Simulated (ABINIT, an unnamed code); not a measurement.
# A GW chain in ABINIT: SnS2 (P6_3mc)

How does a plane-wave GW calculation on SnS2 (P6_3mc) run from the first input to the gap?

Calculated with ABINIT 10.8.3; PBEsol and many-body steps on it, plane waves.

## 1. The structure

It takes space group P6_3mc (No. 186, hexagonal). The conventional cell has a = 3.676 Å, b = 3.676 Å, c = 12.339 Å, α = 90.00°, β = 90.00°, γ = 120.00°. Nearest to Sn lie 6 S at 2.58 Å. Nearest to S lie 3 Sn at 2.58 Å. Nearest to S lie 3 Sn at 2.58 Å. Farther neighbours and most contacts between anions are not listed.

As a file:

```cif
data_structure
_symmetry_space_group_name_H-M 'P6_3mc'
_symmetry_Int_Tables_number 186
_cell_length_a 3.6758
_cell_length_b 3.6758
_cell_length_c 12.3389
_cell_angle_alpha 90.000
_cell_angle_beta 90.000
_cell_angle_gamma 120.000
_cell_volume 144.39
loop_
_atom_site_label
_atom_site_type_symbol
_atom_site_symmetry_multiplicity
_atom_site_Wyckoff_symbol
_atom_site_fract_x
_atom_site_fract_y
_atom_site_fract_z
_atom_site_occupancy
Sn1 Sn 2 b 0.33333 0.66667 0.62500 1
S1 S 2 b 0.66667 0.33333 0.74340 1
S2 S 2 a 0.00000 0.00000 0.00659 1
```

The cell and positions are those that the Materials Project relaxed with its own functionals (PBE, PBE+U or r2SCAN), kept fixed. This is not the form that SnS2 usually takes at ambient conditions.

## 2. Ground state

This step: ABINIT 10.8.3; DFT, PBEsol, plane waves, norm-conserving pseudopotentials.

The ground-state density comes first.

Contents of run.abi:

```
acell 3*1.0 Angstrom
rprim 
  3.675846880480 -0.000000000020 0.000000000000
  -1.837923440222 3.183376778928 0.000000000000
  0.000000000000 0.000000000000 12.338948620000
ntypat 2
znucl 50 16
natom 6
typat 1 1 2 2 2 2
xred 
  0.333333333333 0.666666666667 0.625000000000
  0.666666666667 0.333333333333 0.125000000000
  0.666666666667 0.333333333333 0.743404120000
  0.333333333333 0.666666666667 0.243404120000
  0.000000000000 0.000000000000 0.006587810000
  0.000000000000 0.000000000000 0.506587810000
pp_dirpath "pseudos"
pseudos "Sn.upf, S.upf"
ecut 38
ngkpt 6 6 2
nshiftk 1
shiftk 0 0 0
kptopt 1
chksymbreak 0
nband 41
occopt 1
tolvrs 1e-10
nstep 60
prtwf 0
optforces 0
optstress 0
indata_prefix "in"
outdata_prefix "out"
tmpdata_prefix "tmp"
```

Started as:

```
> OMP_NUM_THREADS=1 mpirun -n 8 abinit run.abi > log
```

Numbers of over 12 decimals in the logs are rounded to 6 here.

The log of the run:

```text
.Version 10.8.3 of ABINIT. v10.8.2 released Aug 2026.

 Symmetries : space group P6_3 m c (#186); Bravais hP (primitive hexag.)
================================================================================
 Values of the parameters that define the memory need of the present run
     intxc =       0    ionmov =       0      iscf =       7    lmnmax =       6
     lnmax =       6     mgfft =     135  mpssoang =       3    mqgrid =    6471
     natom =       6  nloc_mem =       1    nspden =       1   nspinor =       1
    nsppol =       1      nsym =      12    n1xccc =    2501    ntypat =       2
    occopt =       1   xclevel =       2
-    mband =          41        mffmem =           1         mkmem =           2
       mpw =       10932          nfft =      216000          nkpt =          14
================================================================================
  Rough estimation (10% accuracy) of disk space for files :
================================================================================

--------------------------------------------------------------------------------
------------- Echo of variables that govern the present computation ------------
--------------------------------------------------------------------------------
 -outvars: echo values of preprocessed input variables --------
            acell      1.8897261259E+00  1.8897261259E+00  1.8897261259E+00 Bohr

      chksymbreak           0
             ecut      3.80000000E+01 Hartree
-          fftalg         312

              ixc     -116133
              kpt      0.00000000E+00  0.00000000E+00  0.00000000E+00
                       1.66666667E-01  0.00000000E+00  0.00000000E+00
                       3.33333333E-01  0.00000000E+00  0.00000000E+00
                       5.00000000E-01  0.00000000E+00  0.00000000E+00
                       1.66666667E-01  1.66666667E-01  0.00000000E+00
                       3.33333333E-01  1.66666667E-01  0.00000000E+00
                       3.33333333E-01  3.33333333E-01  0.00000000E+00
                       0.00000000E+00  0.00000000E+00  5.00000000E-01
                       1.66666667E-01  0.00000000E+00  5.00000000E-01
                       3.33333333E-01  0.00000000E+00  5.00000000E-01
                       5.00000000E-01  0.00000000E+00  5.00000000E-01
[...]
kptrlatt        6    0    0      0    6    0      0    0    2
          kptrlen      4.16780633E+01
P           mkmem           2
            natom           6
            nband          41
            ngfft          40      40     135
             nkpt          14
            nstep          60
             nsym          12
           ntypat           2
              occ      2.000000  2.000000  2.000000  2.000000  2.000000  2.000000
                       2.000000  2.000000  2.000000  2.000000  2.000000  2.000000
                       2.000000  2.000000  2.000000  2.000000  2.000000  2.000000
                       2.000000  2.000000  2.000000  2.000000  2.000000  2.000000
                       2.000000  2.000000  2.000000  2.000000  2.000000  2.000000
                       2.000000  2.000000  2.000000  2.000000  0.000000  0.000000
                       0.000000  0.000000  0.000000  0.000000  0.000000
        optforces           0
        optstress           0
            prtwf           0
            rprim      3.6758468805E+00 -2.0000000000E-11  0.0000000000E+00
[...]
spgroup         186

           tolvrs      1.00000000E-10

             xred      3.3333333333E-01  6.6666666667E-01  6.2500000000E-01
[...]
znucl       50.00000   16.00000

================================================================================

 chkinp: Checking input parameters for consistency.

================================================================================
== DATASET  1 ==================================================================
-   mpi_nproc: 8, omp_nthreads: 1 (-1 if OMP is not activated)

--- !DatasetInfo
iteration_state: {dtset: 1, }
dimensions: {natom: 6, nkpt: 14, mband: 41, nsppol: 1, nspinor: 1, nspden: 1, mpw: 10932, }
cutoff_energies: {ecut:  38.0, pawecutdg:  -1.0, }
electrons: {nelect:   6.80000000E+01, charge:   0.00000000E+00, occopt:   1.00000000E+00, tsmear:   1.00000000E-02, }

 Real(R)+Recip(G) space primitive vectors, cartesian coordinates (Bohr,Bohr^-1):
 R(1)=  6.9463439  0.0000000  0.0000000  G(1)=  0.1439606  0.0831157  0.0000000
 R(2)= -3.4731719  6.0157103  0.0000000  G(2)=  0.0000000  0.1662314  0.0000000
 R(3)=  0.0000000  0.0000000 23.3172336  G(3)=  0.0000000  0.0000000  0.0428867
 Unit cell volume ucvol=  9.7436172E+02 bohr^3
 Angles (23,13,12)=  9.00000000E+01  9.00000000E+01  1.20000000E+02 degrees

 getcut: wavevector=  0.0000  0.0000  0.0000  ngfft=  40  40 135
         ecut(hartree)=     38.000   => boxcut(ratio)=   2.07096

--- Pseudopotential description ------------------------------------------------
- Sn Generated using ONCVPSP code by D. R. Hamann
- 50.00000  22.00000  180301                  znucl, zion, pspdat
12 -116133 2 -1 1628                          pspcod,pspxc,lmax,lloc,mmax
     nproj     2     2     2
  pspatm : epsatm=   27.40034533
         --- l  ekb(1:nproj) -->
[...]
pspatm: atomic psp has been read  and splines computed

- S Generated using ONCVPSP code by D. R. Hamann
- 16.00000   6.00000  180301                  znucl, zion, pspdat
12 -116133 2 -1 1146                          pspcod,pspxc,lmax,lloc,mmax
     nproj     2     2     2
  pspatm : epsatm=    8.71840686
         --- l  ekb(1:nproj) -->
[...]
pspatm: atomic psp has been read  and splines computed

   6.09785363E+03                                ecore*ucvol(ha*bohr**3)
--------------------------------------------------------------------------------

_setup2: Arith. and geom. avg. npw (full set) are   10902.625   10902.599

================================================================================

--- !BeginCycle
iteration_state: {dtset: 1, }
solver: {iscf: 7, nstep: 60, nline: 4, wfoptalg: 0, }
tolerances: {tolvrs: 1.00E-10, }

     iter   Etot(hartree)      deltaE(h)  residm     vres2
 ETOT  1  -485.13998075525    -4.851E+02 3.395E-01 7.502E+02
 ETOT  2  -486.98357513035    -1.844E+00 8.826E-03 1.996E+02
 ETOT  3  -486.99884970382    -1.527E-02 2.383E-03 4.516E+00
 ETOT  4  -486.99906916589    -2.195E-04 1.248E-03 6.072E-01
 ETOT  5  -486.99910220981    -3.304E-05 3.779E-04 6.941E-02
 ETOT  6  -486.99910842782    -6.218E-06 2.312E-04 1.393E-02
 ETOT  7  -486.99910890100    -4.732E-07 9.402E-05 9.344E-04
 ETOT  8  -486.99910892618    -2.518E-08 1.307E-04 6.990E-05
 ETOT  9  -486.99910892911    -2.926E-09 5.097E-05 3.948E-06
 ETOT 10  -486.99910892956    -4.542E-10 8.072E-05 1.671E-07
 ETOT 11  -486.99910892956     2.160E-12 3.914E-05 2.859E-08
 ETOT 12  -486.99910892961    -4.991E-11 8.026E-05 6.997E-10
 ETOT 13  -486.99910892956     5.554E-11 3.468E-05 2.378E-11

 At SCF step   13       vres2   =  2.38E-11 < tolvrs=  1.00E-10 =>converged.

--- !ResultsGS
iteration_state: {dtset: 1, }
comment   : Summary of ground state results
lattice_vectors:
- [  6.9463439,  -0.0000000,   0.0000000, ]
- [ -3.4731719,   6.0157103,   0.0000000, ]
- [  0.0000000,   0.0000000,  23.3172336, ]
lattice_lengths: [   6.94634,    6.94634,   23.31723, ]
lattice_angles: [ 90.000,  90.000, 120.000, ] # degrees, (23, 13, 12)
lattice_volume:   9.7436172E+02
convergence: {deltae:  5.554E-11, res2:  2.378E-11, residm:  3.468E-05, diffor:  0.000E+00, }
etotal    :  -4.86999109E+02
entropy   :   0.00000000E+00
fermie    :   1.42471342E-01
cartesian_stress_tensor: null
pressure_GPa: null
xred      :
- [  3.3333E-01,   6.6667E-01,   6.2500E-01, Sn]
- [  6.6667E-01,   3.3333E-01,   1.2500E-01, Sn]
- [  6.6667E-01,   3.3333E-01,   7.4340E-01,  S]
- [  3.3333E-01,   6.6667E-01,   2.4340E-01,  S]
- [  1.8504E-17,   1.1102E-16,   6.5878E-03,  S]
- [  1.8504E-17,   1.1102E-16,   5.0659E-01,  S]
cartesian_forces: null
force_length_stats: {min: null, max: null, mean: null, }

 Integrated electronic density in atomic spheres:
 ------------------------------------------------
 Atom  Sphere_radius  Integrated_density
[...]
================================================================================

 ----iterations are completed or convergence reached----

 Mean square residual over all n,k,spin=   16.969E-08; max=  34.680E-06
 reduced coordinates (array xred) for    6 atoms
[...]
0.666666666667      0.333333333333      0.125000000000
       0.666666666667      0.333333333333      0.743404120000
       0.333333333333      0.666666666667      0.243404120000
       0.000000000000      0.000000000000      0.006587810000
       0.000000000000      0.000000000000      0.506587810000
 rms dE/dt=  0.0000E+00; max dE/dt=  0.0000E+00; dE/dt below (all hartree)
    1       0.000000000000      0.000000000000      0.000000000000
    2       0.000000000000      0.000000000000      0.000000000000
    3       0.000000000000      0.000000000000      0.000000000000
    4       0.000000000000      0.000000000000      0.000000000000
    5       0.000000000000      0.000000000000      0.000000000000
    6       0.000000000000      0.000000000000      0.000000000000

 cartesian coordinates (angstrom) at end:
    1      1.2e-11     2.122251     7.711843
    2      1.837923     1.061126     1.542369
    3      1.837923     1.061126     9.172825
    4      1.2e-11     2.122251     3.003351
    5     -0.000000     0.000000     0.081287
    6     -0.000000     0.000000     6.250761
 length scales=  1.889726125908  1.889726125908  1.889726125908 bohr
              =  1.000000000000  1.000000000000  1.000000000000 angstroms
 prteigrs : about to open file out_EIG
 Fermi (or HOMO) energy (hartree) =   0.14247   Average Vxc (hartree)=  -0.35461
 Eigenvalues (hartree) for nkpt=  14  k points:
 kpt#   1, nband= 41, wtk=  0.01389, kpt=  0.0000  0.0000  0.0000 (reduced coord)
  -4.58469   -4.58468   -2.96102   -2.96102   -2.96102   -2.96102   -2.96100   -2.96099
  -0.62017   -0.62017   -0.62016   -0.62016   -0.61874   -0.61868   -0.61771   -0.61771
  -0.61768   -0.61768   -0.35569   -0.35218   -0.29112   -0.28326   -0.05120   -0.02494
   0.08691    0.12048    0.12048    0.12277    0.12277    0.13449    0.13449    0.13720
   0.13720    0.14085    0.21281    0.24876    0.27441    0.27743    0.33553    0.33654
   0.33831
 prteigrs : prtvol=0 or 1, do not print more k-points.

--- !EnergyTerms
iteration_state     : {dtset: 1, }
comment             : Components of total free energy in Hartree
kinetic             :  1.69557341405106E+02
hartree             :  2.11718908002495E+02
xc                  : -6.62548983228868E+01
Ewald energy        : -2.09776794022046E+02
psp_core            :  6.25830581646018E+00
local_psp           : -5.91935212076141E+02
non_local_psp       : -6.56675973254294E+00
total_energy        : -4.86999108929556E+02
total_energy_eV     : -1.32519208545307E+04
band_energy         : -6.73226195783484E+01

== END DATASET(S) ==============================================================
================================================================================

 -outvars: echo values of variables after computation  --------
           etotal     -4.8699910893E+02
            nband          41
             nkpt          14
          spgroup         186
 [... the other variables as echoed above ...]

 Calculation completed.
```

Wall time 98 s (8 MPI ranks of Arm Neoverse N1, shared host); peak memory 0.96 GiB; 13 min of CPU time.

This step gave:

```
total energy               : -13251.9209 eV
gap                        : 1.332 eV
k of the valence top       : 0.1667, 0.1667, 0
k of the conduction bottom : 0.5, 0, 0
least direct gap           : 1.545 eV
```

The gap is indirect, with the least direct gap 0.21 eV higher.

[end of part 1 of 3]

[Paths, hosts, dates, memory and timing lines, banners, echoed tables and standing remarks are left out of the program output.]

[Logs are printed without paths, hosts, clocks, repeated set-up lines and the standing remarks that a program may print on its own settings, such as how far it seeks lower states.]

[Runs of the session that timed out or met a known fault of the program may be left out.]

[Hosts, paths, dates, database ids (printed as entryN), source tags and the programs' standing remarks are cut or masked in the printed files.]

[G0W0 gaps are taken among the corrected bands and points alone; a level outside them can change the order at an edge.]

[Where the unnamed code stands beside ABINIT at settings called matched, ABINIT's density can come from a denser mesh and the files from another edition; pairs whose starting gaps differed by over 0.03 eV were left out, so agreement reads better than it is.]
